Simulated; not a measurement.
# Dielectric response of CaF2 (110) films

Wanted: ε of fluorite CaF2 (110) by finite fields on slabs, and the band edges against the vacuum where run.

Program: an electronic-structure code. Level of theory: plane-wave DFT, PBE, built-in PAW, in the first sound run; inputs show where later runs differ. Results are calculated unless marked as measured.

The experiments to compare with:

“Microwave characterisation of CaF2 at cryogenic temperatures using a dielectric resonator technique” (2012, arxiv:1209.0110) reports for CaF2, fluorite, by TE011 dielectric resonator (Bridgman-grown crystal machined into a cylinder, 15 K): static dielectric constant (real relative permittivity at 29.25 GHz, 15 K) 6.483 ± 0.026 [Microwave value at 29.25 GHz; abstract gives 6.484 at 15 K; uncertainty dominated by …].

### 1. Starting point

The cell holds 12 atoms: 4 Ca and 8 F. Its edges and angles: a = 3.861 Å, b = 5.460 Å, c = 23.791 Å, α = 90.0°, β = 90.0°, γ = 90.0°. It derives from CaF2 (fluorite CaF2). Vacuum lies along c.

As a file:

```cif
data_structure
_symmetry_space_group_name_H-M 'P 1'
_symmetry_Int_Tables_number 1
_cell_length_a 3.8608
_cell_length_b 5.4600
_cell_length_c 23.7912
_cell_angle_alpha 90.000
_cell_angle_beta 90.000
_cell_angle_gamma 90.000
_cell_volume 501.52
loop_
_atom_site_label
_atom_site_type_symbol
_atom_site_fract_x
_atom_site_fract_y
_atom_site_fract_z
_atom_site_occupancy
Ca1 Ca 0.50000 0.50000 0.37829 1
F2 F 0.00000 0.75000 0.37829 1
F3 F 0.00000 0.25000 0.37829 1
Ca4 Ca 0.00000 0.00000 0.45943 1
F5 F 0.50000 0.25000 0.45943 1
F6 F 0.50000 0.75000 0.45943 1
Ca7 Ca 0.50000 0.50000 0.54057 1
F8 F 0.00000 0.75000 0.54057 1
F9 F 0.00000 0.25000 0.54057 1
Ca10 Ca 0.00000 0.00000 0.62171 1
F11 F 0.50000 0.25000 0.62171 1
F12 F 0.50000 0.75000 0.62171 1
```

### 2. Relaxing the slab, 12 atoms, units 4

The structure is relaxed first, because levels and dipoles at a surface follow the positions of the outer atoms.

input.yaml

```yaml
crystal:
  lattice:
    - [3.86080303, 0.0, 0.0]
    - [0.0, 5.46, 0.0]
    - [0.0, 0.0, 23.7912045379]
  atoms:
    - { symbol: Ca, position: [0.5, 0.5, 0.3782910607] }
    - { symbol: F, position: [0.0, 0.75, 0.3782910607] }
    - { symbol: F, position: [0.0, 0.25, 0.3782910607] }
    - { symbol: Ca, position: [0.0, 0.0, 0.4594303536] }
    - { symbol: F, position: [0.5, 0.25, 0.4594303536] }
    - { symbol: F, position: [0.5, 0.75, 0.4594303536] }
    - { symbol: Ca, position: [0.5, 0.5, 0.5405696464] }
    - { symbol: F, position: [0.0, 0.75, 0.5405696464] }
    - { symbol: F, position: [0.0, 0.25, 0.5405696464] }
    - { symbol: Ca, position: [0.0, 0.0, 0.6217089393] }
    - { symbol: F, position: [0.5, 0.25, 0.6217089393] }
    - { symbol: F, position: [0.5, 0.75, 0.6217089393] }
kpoints:
  mp_grid: { grid: [8, 6, 1] }
hamiltonian:
  xc: pbe
scf:
  occupations: { method: fixed }
  convergence: { dr2_threshold: 1.0e-09 }
efield:
  axis: 3
  dipole_correction: true
  ramp_position: 0.97
  ramp_width: 0.06
relax:
  f_tol: 0.003
  max_steps: 100
output:
  eigenvalues: true
  write_potential: true
  write_density: true
  volumetric_format: npy
```

Command:

```console
> dft run input.yaml --threads 4 --pin off --max-ram 12288MiB --backend cpu --events-out ev --progress --plain --runs-dir out
```

Numbers of over 12 decimals in the logs are rounded to 6 here.

Output:

```text
Engine: dft, aarch64-unknown-linux-gnu
Pseudopotentials: kind: paw
Pseudopotential: Ca, paw, valence charge 10, recommended cutoff 420 eV (normal), Ca.paw
Pseudopotential: F, paw, valence charge 7, recommended cutoff 420 eV (normal), F.paw
Functional definition: PBE
  parameter kappa = 0.804
  parameter beta = 0.066725
  exchange = pbe_x(kappa = kappa, mu = beta*pi^2/3)
  correlation = pbe_c(beta = beta)
Crystal: 12 atoms, lattice volume = 501.518 Å³
Basis set: ecut = 420 eV, 9829 PW (Γ), exchange–correlation on 54×80×320 points (8 copies of the dense FFT grid, shifted against one another)
Bands: 60, of which v1, the nominal top of the filled ones, is band 48 counted from 1 (47 counted from 0)
Symmetry: 4 space group operations
k-points: 20 of 48
Non-local potential: Ca, projectors of the file, l = 0: 3, l = 1: 2, l = 2: 2
Non-local potential: F, projectors of the file, l = 0: 2, l = 1: 2, l = 2: 1
PAW form: soft (Blöchl's): semilocal exchange-correlation on the pseudo side does not see the compensation charge
PAW one-centre angular grid: Ca, 110 points (default); XC on 64 Gauss nodes
PAW one-centre angular grid: F, 110 points (default); XC on 64 Gauss nodes
Initial density: superposition of atomic densities (neutral atoms: chi_scale 0, normalization atom), corrected by the library's trained network
Initial wavefunctions: pseudopotential atomic-orbital guess
Functional: x = pbe(κ = 0.804, μ = 0.219515), c = pbe(β = 0.066725)
SCF iter   1: F=—  HF=-13757.373314 eV  |F-HF|=—  |Δ(HF+E_count)|=         —  Δρ=9.33e-4  dr2=5.59e-3  ethr=1.77e-3  p=0.000 e·Å  D=4.83e-14 V/Å  ΔV_dip=-0.00 eV  dr2_dipole=3.10e-11  V_vac-E_F(+/−)=6.02/6.02 eV  ⟨swp⟩=5.6  Hψ=4185  notcnv=0  defer=198
efield: sawtooth ramp at fractional position 0.9700 (set: `efield.ramp_position`, or a place that a band, a saddle search or an elastic batch's reference lends), width 0.0600; the density the first Hamiltonian is built on has a dipole p = 0.000 e·Å; the dipole correction subtracts the counter field D = 4.83e-14 V/Å, which shifts the + side's vacuum level by -0.00 eV against the − side's; the planar-averaged density in the ramp window peaks in size at 4.8e-7 e/Å³
preconditioner: auto → Resta (q_TF=auto, 2.071 Å⁻¹)  ε∞=1.8  [insulator: Δε(μ)=4.977 eV  Ē_g=16.998 eV  n_scr=78 (ndim 8)  ℏωp=15.6 eV  f_vac=0.653  ε∞_Penn≈1.8  vacuum switching on, ρ_ref=2.1e-2 e/Å³]
SCF iter   2: F=—  HF=-13757.378380 eV  |F-HF|=—  |Δ(HF+E_count)|=   5.07e-3  Δρ=6.86e-4  dr2=1.55e-3  ethr=5.83e-6  p=0.000 e·Å  D=1.55e-6 V/Å  ΔV_dip=-0.00 eV  dr2_dipole=2.16e-11  V_vac-E_F(+/−)=5.93/5.93 eV  ⟨swp⟩=4.4  Hψ=3024  notcnv=0  defer=200
density mixer auto → msr1: gapped (density of states about μ 0.00 of a free-electron gas's, 78 screened modes)
SCF iter   3: F=—  HF=-13757.378609 eV  |F-HF|=—  |Δ(HF+E_count)|=   2.30e-4  Δρ=1.68e-4  dr2=1.57e-4  ethr=1.61e-6  p=0.000 e·Å  D=7.75e-7 V/Å  ΔV_dip=-0.00 eV  dr2_dipole=4.87e-12  V_vac-E_F(+/−)=5.94/5.94 eV  ⟨swp⟩=2.8  Hψ=1849  notcnv=0  defer=200
SCF iter   4: F=—  HF=-13757.378966 eV  |F-HF|=—  |Δ(HF+E_count)|=   3.56e-4  Δρ=6.57e-5  dr2=1.93e-5  ethr=1.63e-7  p=-0.000 e·Å  D=-1.51e-7 V/Å  ΔV_dip=0.00 eV  dr2_dipole=2.31e-15  V_vac-E_F(+/−)=5.92/5.92 eV  ⟨swp⟩=3.0  Hψ=1640  notcnv=0  defer=200
SCF iter   5: F=—  HF=-13757.379019 eV  |F-HF|=—  |Δ(HF+E_count)|=   5.31e-5  Δρ=2.74e-5  dr2=2.57e-6  ethr=2.01e-8  p=-0.000 e·Å  D=-2.35e-7 V/Å  ΔV_dip=0.00 eV  dr2_dipole=1.25e-13  V_vac-E_F(+/−)=5.91/5.91 eV  ⟨swp⟩=2.5  Hψ=1644  notcnv=0  defer=200
SCF iter   6: F=—  HF=-13757.378674 eV  |F-HF|=—  |Δ(HF+E_count)|=   3.44e-4  Δρ=7.62e-6  dr2=1.70e-7  ethr=2.67e-9  p=-0.000 e·Å  D=-1.67e-7 V/Å  ΔV_dip=0.00 eV  dr2_dipole=1.12e-14  V_vac-E_F(+/−)=5.91/5.91 eV  ⟨swp⟩=2.0  Hψ=2040  notcnv=0  defer=200
SCF iter   7: F=—  HF=-13757.378674 eV  |F-HF|=—  |Δ(HF+E_count)|=   1.05e-7  Δρ=1.67e-6  dr2=9.19e-9  ethr=1.77e-10  p=-0.000 e·Å  D=-1.16e-7 V/Å  ΔV_dip=0.00 eV  dr2_dipole=5.52e-15  V_vac-E_F(+/−)=5.91/5.91 eV  ⟨swp⟩=2.0  Hψ=1550  notcnv=0  defer=200
iter 8 did not close the SCF: its close was put off until two iterations running show no level that it waits for move by more than its bar (scf_convergence_deferred on its scf_iter line)
SCF iter   8: F=-13757.378674 eV  HF=-13757.378674 eV  |F-HF|=1.47e-9  |Δ(HF+E_count)|=   2.56e-8  Δρ=2.73e-7  dr2=2.67e-10  ethr=1.04e-12  p=-0.000 e·Å  D=-8.01e-8 V/Å  ΔV_dip=0.00 eV  dr2_dipole=4.01e-14  V_vac-E_F(+/−)=5.91/5.91 eV  ⟨swp⟩=42.5  Hψ=12135  notcnv=0
iter 9 did not close the SCF: its close was put off until two iterations running show no level that it waits for move by more than its bar (scf_convergence_deferred on its scf_iter line)
SCF iter   9: F=-13757.378674 eV  HF=-13757.378674 eV  |F-HF|=2.18e-11  |Δ(HF+E_count)|=   1.64e-9  Δρ=5.34e-8  dr2=1.10e-11  ethr=1.00e-12  p=0.000 e·Å  D=8.29e-9 V/Å  ΔV_dip=-0.00 eV  dr2_dipole=1.65e-15  V_vac-E_F(+/−)=5.91/5.91 eV  ⟨swp⟩=11.2  Hψ=6375  notcnv=0
iter 10 did not close the SCF: its close was put off until two iterations running show no level that it waits for move by more than its bar (scf_convergence_deferred on its scf_iter line)
SCF iter  10: F=-13757.378674 eV  HF=-13757.378674 eV  |F-HF|=9.82e-11  |Δ(HF+E_count)|=  9.09e-12  Δρ=3.74e-8  dr2=4.42e-12  ethr=1.00e-12  p=-0.000 e·Å  D=-2.39e-9 V/Å  ΔV_dip=0.00 eV  dr2_dipole=8.70e-16  V_vac-E_F(+/−)=5.91/5.91 eV  ⟨swp⟩=12.1  Hψ=5365  notcnv=0
iter 11 did not close the SCF: its close was put off until two iterations running show no level that it waits for move by more than its bar (scf_convergence_deferred on its scf_iter line)
SCF iter  11: F=-13757.378674 eV  HF=-13757.378674 eV  |F-HF|=2.91e-11  |Δ(HF+E_count)|=  2.55e-11  Δρ=9.11e-9  dr2=2.78e-13  ethr=1.00e-12  p=0.000 e·Å  D=1.65e-9 V/Å  ΔV_dip=-0.00 eV  dr2_dipole=6.24e-17  V_vac-E_F(+/−)=5.91/5.91 eV  ⟨swp⟩=15.3  Hψ=4846  notcnv=0
SCF iter  12: F=-13757.378674 eV  HF=-13757.378674 eV  |F-HF|=1.82e-10  |Δ(HF+E_count)|=  7.64e-11  Δρ=2.48e-9  dr2=2.26e-14  ethr=1.00e-12  p=0.000 e·Å  D=5.42e-10 V/Å  ΔV_dip=-0.00 eV  dr2_dipole=3.09e-18  V_vac-E_F(+/−)=5.91/5.91 eV  ⟨swp⟩=4.2  Hψ=4220  notcnv=0
SCF 1 converged in 12 iterations: F = -13757.378674 eV  dr2 = 2.26e-14
  greatest PAW one-centre occupation: 0.995 electrons in one spin orbital (limit 2), on the Ca atom at site 6 (counted from 0), in its partial waves of l = 0
relax step   1: F+E_penalty+E_count = -13757.37867448 eV  Δ(F+E_penalty+E_count) = +0.000e0 eV  max|allowed force component| = 1.204e0 eV/Å  Δτ_max = 0.0000 Å  (12 SCF iters, accepted)
[...]
SCF iter   8: F=—  HF=-13757.714264 eV  |F-HF|=—  |Δ(HF+E_count)|=   7.39e-8  Δρ=1.21e-6  dr2=3.20e-9  ethr=7.77e-11  p=-0.000 e·Å  D=-1.10e-7 V/Å  ΔV_dip=0.00 eV  dr2_dipole=4.48e-15  V_vac-E_F(+/−)=6.78/6.78 eV  ⟨swp⟩=2.0  Hψ=1550  notcnv=0  defer=178  κ⁻¹=1.8e-7(r=7)
SCF iter   9: F=-13757.714264 eV  HF=-13757.714264 eV  |F-HF|=3.75e-10  |Δ(HF+E_count)|=   3.03e-9  Δρ=3.50e-7  dr2=2.89e-10  ethr=1.04e-12  p=-0.000 e·Å  D=-9.41e-8 V/Å  ΔV_dip=0.00 eV  dr2_dipole=5.84e-14  V_vac-E_F(+/−)=6.78/6.78 eV  ⟨swp⟩=21.8  Hψ=9300  notcnv=0
SCF 3 converged in 9 iterations: F = -13757.714264 eV  dr2 = 2.89e-10
relax step   3: F+E_penalty+E_count = -13757.71426446 eV  Δ(F+E_penalty+E_count) = -1.242e-1 eV  max|allowed force component| = 2.243e-1 eV/Å  Δτ_max = 0.0574 Å  (9 SCF iters, accepted)
[...]
relax step   4: F+E_penalty+E_count = -13757.72428643 eV  Δ(F+E_penalty+E_count) = -1.002e-2 eV  max|allowed force component| = 6.126e-2 eV/Å  Δτ_max = 0.0553 Å  (9 SCF iters, accepted)
[...]
relax step   5: F+E_penalty+E_count = -13757.72861763 eV  Δ(F+E_penalty+E_count) = -4.331e-3 eV  max|allowed force component| = 2.984e-2 eV/Å  Δτ_max = 0.0260 Å  (8 SCF iters, accepted)
SCF iter   1: F=—  HF=-13757.729299 eV  |F-HF|=—  |Δ(HF+E_count)|=         —  Δρ=1.51e-4  dr2=1.63e-4  ethr=1.76e-6  p=-0.000 e·Å  D=-2.83e-7 V/Å  ΔV_dip=0.00 eV  dr2_dipole=1.15e-12  V_vac-E_F(+/−)=6.82/6.82 eV  ⟨swp⟩=3.2  Hψ=2669  notcnv=0  defer=200
efield: sawtooth ramp at fractional position 0.9700 (set: `efield.ramp_position`, or a place that a band, a saddle search or an elastic batch's reference lends), width 0.0600; the density the first Hamiltonian is built on has a dipole p = -0.000 e·Å; the dipole correction subtracts the counter field D = -2.83e-7 V/Å, which shifts the + side's vacuum level by +0.00 eV against the − side's; the planar-averaged density in the ramp window peaks in size at 9.5e-7 e/Å³
preconditioner: auto → Resta (q_TF=auto, 2.071 Å⁻¹)  ε∞=1.8  [insulator: Δε(μ)=5.750 eV  Ē_g=17.292 eV  n_scr=78 (ndim 8)  ℏωp=15.6 eV  f_vac=0.654  ε∞_Penn≈1.8  vacuum switching on, ρ_ref=2.2e-2 e/Å³]
SCF iter   2: F=—  HF=-13757.729257 eV  |F-HF|=—  |Δ(HF+E_count)|=   4.23e-5  Δρ=6.59e-5  dr2=2.30e-5  ethr=1.69e-7  p=-0.000 e·Å  D=-2.05e-8 V/Å  ΔV_dip=0.00 eV  dr2_dipole=6.58e-14  V_vac-E_F(+/−)=6.82/6.82 eV  ⟨swp⟩=2.0  Hψ=1894  notcnv=0  defer=200  κ⁻¹=1.0e0(r=1)
density mixer auto → broyden: gapped, where msr1 would fit the directions that read negative (density of states about μ 0.00 of a free-electron gas's, 78 screened modes)
SCF iter   3: F=—  HF=-13757.729252 eV  |F-HF|=—  |Δ(HF+E_count)|=   5.06e-6  Δρ=1.77e-5  dr2=9.86e-7  ethr=2.40e-8  p=0.000 e·Å  D=7.65e-8 V/Å  ΔV_dip=-0.00 eV  dr2_dipole=7.92e-15  V_vac-E_F(+/−)=6.82/6.82 eV  ⟨swp⟩=2.0  Hψ=1588  notcnv=0  defer=196  κ⁻¹=3.1e-2(r=2)
SCF iter   4: F=—  HF=-13757.728903 eV  |F-HF|=—  |Δ(HF+E_count)|=   3.49e-4  Δρ=7.56e-6  dr2=1.83e-7  ethr=1.03e-9  p=0.000 e·Å  D=1.10e-7 V/Å  ΔV_dip=-0.00 eV  dr2_dipole=6.65e-15  V_vac-E_F(+/−)=6.82/6.82 eV  ⟨swp⟩=2.0  Hψ=1680  notcnv=0  defer=124  κ⁻¹=6.2e-3(r=3)
SCF iter   5: F=—  HF=-13757.728903 eV  |F-HF|=—  |Δ(HF+E_count)|=   8.87e-8  Δρ=1.89e-6  dr2=1.60e-8  ethr=1.91e-10  p=0.000 e·Å  D=9.46e-8 V/Å  ΔV_dip=-0.00 eV  dr2_dipole=9.15e-16  V_vac-E_F(+/−)=6.82/6.82 eV  ⟨swp⟩=2.0  Hψ=1717  notcnv=0  defer=125  κ⁻¹=4.1e-4(r=4)
SCF iter   6: F=-13757.728903 eV  HF=-13757.728903 eV  |F-HF|=7.49e-10  |Δ(HF+E_count)|=   1.08e-8  Δρ=5.45e-7  dr2=8.29e-10  ethr=1.04e-12  p=0.000 e·Å  D=8.23e-8 V/Å  ΔV_dip=-0.00 eV  dr2_dipole=4.02e-14  V_vac-E_F(+/−)=6.82/6.82 eV  ⟨swp⟩=14.5  Hψ=9158  notcnv=0
SCF 6 converged in 6 iterations: F = -13757.728903 eV  dr2 = 8.29e-10
relax step   6: F+E_penalty+E_count = -13757.72890267 eV  Δ(F+E_penalty+E_count) = -2.850e-4 eV  max|allowed force component| = 2.670e-3 eV/Å  Δτ_max = 0.0048 Å  (6 SCF iters, accepted)
WARN: The output density's exchange-correlation potential varies sharply where the density is thin. Do not read a vacuum level from v_tot or v_xc, or from such a field of the output density. On a cell that repeats whose density bears no net charge and no dipole along the vacuum's axis use v_es (v_loc + v_h of the components); under efield.dipole_correction with no amplitude use v_es + v_field, which holds any externa [...]
SCF converged after 6 iterations
Stability not checked: this state was not tested for a lower state beside it, because the mixer in use, unlike msr1, does not test its closes by its own steps (another_mixer; see scf.mixing.algorithm and scf.lower_state_search)
Free energy (F): -13757.728903 eV
Harris-Foulkes:  -13757.728903 eV  (|F-HF|=7.49e-10)
Internal energy: -13757.728903 eV  (E = F + TS)
E sigma→0 (E₀):  -13757.728903 eV
Fermi energy:    -3.368048 eV
Dipole field:    D = 0.000000 V/Å  (p = 0.000001 e·Å, saw-weighted, corrected)
Work function:   Φ+ = 6.8219 eV   Φ− = 6.8220 eV
Levels:          The Fermi level and band energies are counted from a zero that moves with the ramp; work functions are not
--- Per-component energies (eV) ---
  E_band       = -1435.504078
  E_kinetic    = 2771.079435
  E_local      = -80342.904258  (includes V_loc(G=0)·N_el)
  E_nonlocal   = 840.093144
  E_hartree    = 38797.459055
  E_xc         = -1194.564419
  E_vxc        = -1512.163980  (∫ρ·V_xc dr)
  E_paw        = -5037.566167  (= ΣΔE_a)
  E_vpaw       = -786.542697  (= ΣTr[D̂ρ^β])
  E_aug_tail   = 0.016468  (compensation charges beyond the density's cutoff)
  E_efield     = 0.000000  (sawtooth field / dipole correction)
  E_vefield    = -0.000000  (∫n·V_field dr)
  E_ewald      = 30408.657839
  E_smearing   = -0.000000  (= −TS)
  E_closure    = 0.000000  (closes the sum)
  Σ components = -13757.728903   (vs F -13757.728903, Δ=0.00e0)
--- Forces (eV/Å), atoms counted from 1 ---
  atom   1  Ca     0.00000000     0.00000000     0.00118662
  atom   2  F      0.00000000     0.00050211     0.00014334
  atom   3  F      0.00000000    -0.00050211     0.00014334
  atom   4  Ca     0.00000000     0.00000000    -0.00267019
  atom   5  F      0.00000000     0.00072439     0.00076127
  atom   6  F      0.00000000    -0.00072439     0.00076127
  atom   7  Ca     0.00000000     0.00000000     0.00266746
  atom   8  F      0.00000000     0.00072424    -0.00075924
  atom   9  F      0.00000000    -0.00072424    -0.00075924
  atom  10  Ca     0.00000000     0.00000000    -0.00118860
  atom  11  F      0.00000000     0.00050242    -0.00014294
  atom  12  F      0.00000000    -0.00050242    -0.00014294
  max |Σ_I F_I| component: 1.23e-7 eV/Å
--- Band table (eV; the first three rows and the last of 20) ---
  k-point 0: bands = [... 44 lower, -4.1068, -4.0782, -3.3758, -3.3680, 2.3688, 2.5263, 3.5493, 4.1383, ... 8 higher]
  k-point 1: bands = [... 44 lower, -4.1294, -4.0950, -3.5212, -3.5143, 2.5238, 2.6520, 3.7004, 4.2462, ... 8 higher]
  k-point 2: bands = [... 44 lower, -4.1494, -4.1145, -3.8707, -3.8688, 2.9314, 2.9973, 4.1312, 4.2882, ... 8 higher]
  k-point 19: bands = [... 44 lower, -4.0886, -4.0886, -4.0357, -4.0357, 4.4844, 4.4844, 4.4886, 4.4886, ... 8 higher]
--- Relaxed structure (6 steps of the walk, 6 accepted, 0 SCFs on fresh bases) ---
  F+E_penalty+E_count = -13757.72890267 eV   max|allowed force component| = 2.670e-3 eV/Å
  atoms:
    - { symbol: Ca, position: [0.5, 0.500000, 0.384306] }
    - { symbol: F, position: [0, 0.738625, 0.375625] }
    - { symbol: F, position: [0, 0.261375, 0.375625] }
    - { symbol: Ca, position: [0, 0.0, 0.453406] }
    - { symbol: F, position: [0.5, 0.249424, 0.459966] }
    - { symbol: F, position: [0.5, 0.750576, 0.459966] }
    - { symbol: Ca, position: [0.5, 0.500000, 0.546594] }
    - { symbol: F, position: [0, 0.749424, 0.540034] }
    - { symbol: F, position: [0, 0.250576, 0.540034] }
    - { symbol: Ca, position: [0, 0.0, 0.615694] }
    - { symbol: F, position: [0.5, 0.238625, 0.624375] }
    - { symbol: F, position: [0.5, 0.761375, 0.624375] }
```

Run time: 1.8 min. Hardware: 4 threads of Arm Neoverse V1, shared host; peak memory 1.2 GiB.

Relaxation path:

| step | energy less that of the first step (eV) | largest force component (eV/Å) |
| --- | --- | --- |
| 1 | 0.0000 | 1.2042 |
| 2 | -0.2114 | 0.4121 |
| 3 | -0.3356 | 0.2243 |
| 4 | -0.3456 | 0.0613 |
| 5 | -0.3499 | 0.0298 |
| 6 | -0.3502 | 0.0027 |

Forces are held to the 4 operations that the run works with; a distortion that breaks them can't arise in this run.

The atoms that moved most (Å):

| atom | dx | dy | dz | length |
| --- | --- | --- | --- | --- |
| Ca7 | 0.000 | 0.000 | 0.143 | 0.143 |
| Ca4 | 0.000 | 0.000 | -0.143 | 0.143 |
| Ca1 | 0.000 | 0.000 | 0.143 | 0.143 |
| Ca10 | 0.000 | 0.000 | -0.143 | 0.143 |
| F11 | 0.000 | -0.062 | 0.063 | 0.089 |
| F12 | 0.000 | 0.062 | 0.063 | 0.089 |
| F3 | 0.000 | 0.062 | -0.063 | 0.089 |
| F2 | 0.000 | -0.062 | -0.063 | 0.089 |

Final coordinates:

```cif
data_structure
_symmetry_space_group_name_H-M 'P 1'
_symmetry_Int_Tables_number 1
_cell_length_a 3.8608
_cell_length_b 5.4600
_cell_length_c 23.7912
_cell_angle_alpha 90.000
_cell_angle_beta 90.000
_cell_angle_gamma 90.000
_cell_volume 501.52
loop_
_atom_site_label
_atom_site_type_symbol
_atom_site_fract_x
_atom_site_fract_y
_atom_site_fract_z
_atom_site_occupancy
Ca1 Ca 0.50000 0.50000 0.38431 1
F2 F 0.00000 0.73862 0.37563 1
F3 F 0.00000 0.26138 0.37563 1
Ca4 Ca 0.00000 0.00000 0.45341 1
F5 F 0.50000 0.24942 0.45997 1
F6 F 0.50000 0.75058 0.45997 1
Ca7 Ca 0.50000 0.50000 0.54659 1
F8 F 0.00000 0.74942 0.54003 1
F9 F 0.00000 0.25058 0.54003 1
Ca10 Ca 0.00000 0.00000 0.61569 1
F11 F 0.50000 0.23862 0.62437 1
F12 F 0.50000 0.76138 0.62437 1
```

This step gave:

* gap on the k-mesh: 5.737 eV
* dipole along the normal: 7.00e-7 e·Å
* ionisation energy, upper face: 6.822 eV
* electron affinity, upper face: 1.085 eV

Running mean over 1.93 Å of the planar mean; the ramp of the sawtooth is left out. The electron's electrostatic potential energy less the highest filled level by z:

z (Å), electron's electrostatic potential energy less the highest filled level (eV) and a bar from the least value:
```
        3       6.82 ##############################
        4       6.82 ##############################
        5       6.82 ##############################
        6       6.82 ##############################
        7       6.72 ##############################
        8       3.80 ###################
        9      -0.34 ####
       10      -1.53 
       11      -0.69 ###
       12       0.19 ######
       13      -0.96 ##
       14      -1.45 
       15       0.11 ######
       16       4.99 #######################
       17       6.77 ##############################
       18       6.82 ##############################
       19       6.82 ##############################
       20       6.82 ##############################
```

The relaxation took 6 steps and lowered the energy by 0.35 eV; the largest force on the free atoms ends at 0.0027 eV/Å.

The gap is 5.74 eV, with the valence edge 6.82 eV and the conduction edge 1.09 eV under the upper vacuum level.

(Part 1 of 5 ends here.)

[Logs are printed without paths, hosts, clocks, repeated set-up lines and the standing remarks that a program may print on its own settings, such as how far it seeks lower states.]

[Hosts, paths, dates, database ids (printed as entryN), source tags and the programs' standing remarks are cut or masked in the printed files.]

[Maps of the electrostatic potential energy from the program leave out the sawtooth potential of an applied field or a dipole correction, so their vacuum need not be flat; planar profiles and work functions include it.]
